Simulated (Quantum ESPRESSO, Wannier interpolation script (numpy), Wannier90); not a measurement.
# Si2W: intrinsic spin Hall effect, part 3 of 3

Wanted: a Wannier model of Si2W with spin–orbit coupling and its spin Hall conductivity.

Quantum ESPRESSO and Wannier90; PBE, plane waves, spinors with spin–orbit coupling; Wannier interpolation.

So far. Step 8 (Sums over the zone): The model follows the run's bands within 1.5 eV of the Fermi energy to 19 meV r.m.s. and 73 meV at worst, inside the 50 and 400 meV that were set as limits. Step 8 (Sums over the zone): On the meshes from coarse to fine the spin Hall component z:xy at 300 K reads -216, -216 and -216 (hbar/e) S/cm. The last step changes it by under 1 %, so at the Fermi energy the sum has settled for this model.

### Step 9. Spin Hall conductivity by postw90

Level of this step: PBE plane-wave DFT on spinors with spin-orbit coupling, PseudoDojo norm-conserving fully relativistic potentials; Wannier interpolation, rigid bands, intrinsic parts (Wannier90).

postw90 gives one component by its own formula, as a check of size and sign.

Contents of w.win:

```
(the same file with)
berry = true
berry_task = shc
shc_method = qiao
berry_kmesh = 24 24 24
shc_alpha = 1
shc_beta = 2
shc_gamma = 3
kubo_adpt_smr = false
kubo_smr_fixed_en_width = 0.05
fermi_energy_min = 15.6784
fermi_energy_max = 17.6784
fermi_energy_step = 0.1
```

On the command line:

```bash
$ OMP_NUM_THREADS=1 mpirun -n 8 postw90.x w > shc.out
```

What it wrote:

```text
[excerpt: banners, tables of k-points and intermediate centres left out]
                                    SYSTEM
                                    ------
                              Lattice Vectors (Ang)
                    a_1    -1.606900   1.606900   3.914950
                    a_2     1.606900  -1.606900   3.914950
                    a_3     1.606900   1.606900  -3.914950
                   Unit Cell Volume:      40.43560  (Ang^3)
                        Reciprocal-Space Vectors (Ang^-1)
                    b_1    -0.000000   1.955064   0.802460
                    b_2     1.955064  -0.000000   0.802460
                    b_3     1.955064   1.955064  -0.000000
 *----------------------------------------------------------------------------*
 |   Site       Fractional Coordinate          Cartesian Coordinate (Ang)     |
 +----------------------------------------------------------------------------+
 | si   1   0.33470   0.33470  -0.00000   |   -0.00000   0.00000   2.62067    |
 | si   2   0.66530   0.66530  -0.00000   |    0.00000  -0.00000   5.20923    |
 | w    1   0.00000   0.00000   0.00000   |    0.00000   0.00000   0.00000    |
 *----------------------------------------------------------------------------*
 *-------------------------------- POSTW90 -----------------------------------*
 |  Number of Wannier Functions               :                34             |
 |  Number of electrons per state             :                 1             |
 |  Scissor shift applied to conduction bands :             0.000             |
 |  Number of valence bands                   :       not defined             |
 |  Fermi energy     :      21 steps from   15.678 to   17.678 eV             |
 |  Output verbosity (1=low, 5=high)          :                 1             |
[... cut ...]
 +----------------------------------------------------------------------------+
 | Completeness relation is fully satisfied [Eq. (B1), PRB 56, 12847 (1997)]  |
 +----------------------------------------------------------------------------+
 |                  b_k Vectors (Ang^-1) and Weights (Ang^2)                  |
 |                  ----------------------------------------                  |
 |            No.         b_k(x)      b_k(y)      b_k(z)        w_b           |
 |            ---        --------------------------------     --------        |
 +----------------------------------------------------------------------------+
 |                           b_k Directions (Ang^-1)                          |
 |                           -----------------------                          |
 |            No.           x           y           z                         |
 |            ---        --------------------------------                     |
 +----------------------------------------------------------------------------+
 Reading restart information from file w.chk :
 written on   at 02:49:34 ... done
 Reading overlaps from w.mmn in get_AA_R
 Reading spin matrices from w.spn in get_SS_R : Created
 Reading spin matrices from w.spn in get_SHC_R : Created
 Reading overlaps from w.mmn in get_SHC_R
 Properties calculated in module  b e r r y
   * Spin Hall Conductivity
     Qiao's SHC (Phys.Rev.B 98.214402)
     Fermi energy scan
 Calculation started
   k-points       wall      diff
 Interpolation grid: 24 24 24
 Using fixed smearing
       fixed smearing width    0.050 eV
 Output data files related to Spin Hall conductivity:
   * w-shc-fermiscan.dat
 All done: postw90 exiting
```

T = 0 K, mesh [24, 24, 24]. Spin Hall conductivity, z:xy against shift of the Fermi energy, zero at the Fermi energy typed for the model:

```
shift of the Fermi energy (eV)  spin Hall conductivity, z:xy ((hbar/e) S/cm)
                        -1.000                                          -266
                        -0.900                                          -248
                        -0.800                                          -236
                        -0.700                                          -216
                        -0.600                                          -225
                        -0.500                                          -204
                        -0.400                                          -232
                        -0.300                                          -294
                        -0.200                                          -289
                        -0.100                                          -290
                         0.000                                          -271
                         0.100                                          -278
                         0.200                                          -256
                         0.300                                          -252
                         0.400                                          -240
                         0.500                                          -230
                         0.600                                          -191
                         0.700                                          -400
                         0.800                                          -150
                         0.900                                          -155
                         1.000                                          -181
```

The scan is centred on the Fermi energy typed for the model. At zero temperature and on this coarse mesh it is a rough check: at zero shift it gives -271, and the dense sum at 300 K gave -216 for this component, at a Fermi energy moved by +69 meV. The two also damp close pairs of states differently (0.05 and 0.02 eV), which matters where spin–orbit splittings are that small.

### Step 10. By hand

The volume an atom is 13.48 Å³, and its cube root, d = 2.38 Å, serves as a length scale. One conductance quantum over that length gives (e²/h)/d = 3.874×10⁻⁵ S / 2.38×10⁻⁸ cm = 1628 S/cm. The computed -216 (ħ/e) × S/cm is -0.13 of that. For a sample with a resistivity of 50 μΩ cm (σ = 2×10⁴ S/cm, a value assumed for the example) the spin Hall angle, θ = (2e/ħ) σ_s/σ, would be 2 × -216/20000 = -2.2 %; authors who leave out the factor 2 quote half of that.

### Step 11. Summary of results

```json
{"spin Hall conductivity z:xy (spin:current,field) at 300 K": "-216 (hbar/e) S/cm", "Wannier functions": "34, miss along the path 19 meV r.m.s. near the Fermi energy"}
```

What this shows: The spin Hall conductivity z:xy is -216 (hbar/e) S/cm. Within ±1.0 eV this spin Hall component is largest in size, about -227, with the Fermi energy shifted by -0.20 eV; away from zero shift the mesh wasn't checked. Only the intrinsic part is computed; wherever there are carriers, scattering adds side-jump and skew parts of either sign.

[Logs and program files are shortened in this print: banners, set-up blocks, solver, clock and traceback lines can be left out without a mark of their own.]

[Logs are printed without paths, hosts, clocks, repeated set-up lines and the standing remarks that a program may print on its own settings, such as how far it seeks lower states.]

[Hosts, paths, dates, database ids (printed as entryN), source tags and the programs' standing remarks are cut or masked in the printed files.]

[Where a cell is said to come from a database of computed structures, the database is the Materials Project.]

[Lattice constants of own cells that a recipe calls measured were typed without a cited source.]

[This study's Quantum ESPRESSO runs used version 7.5.]
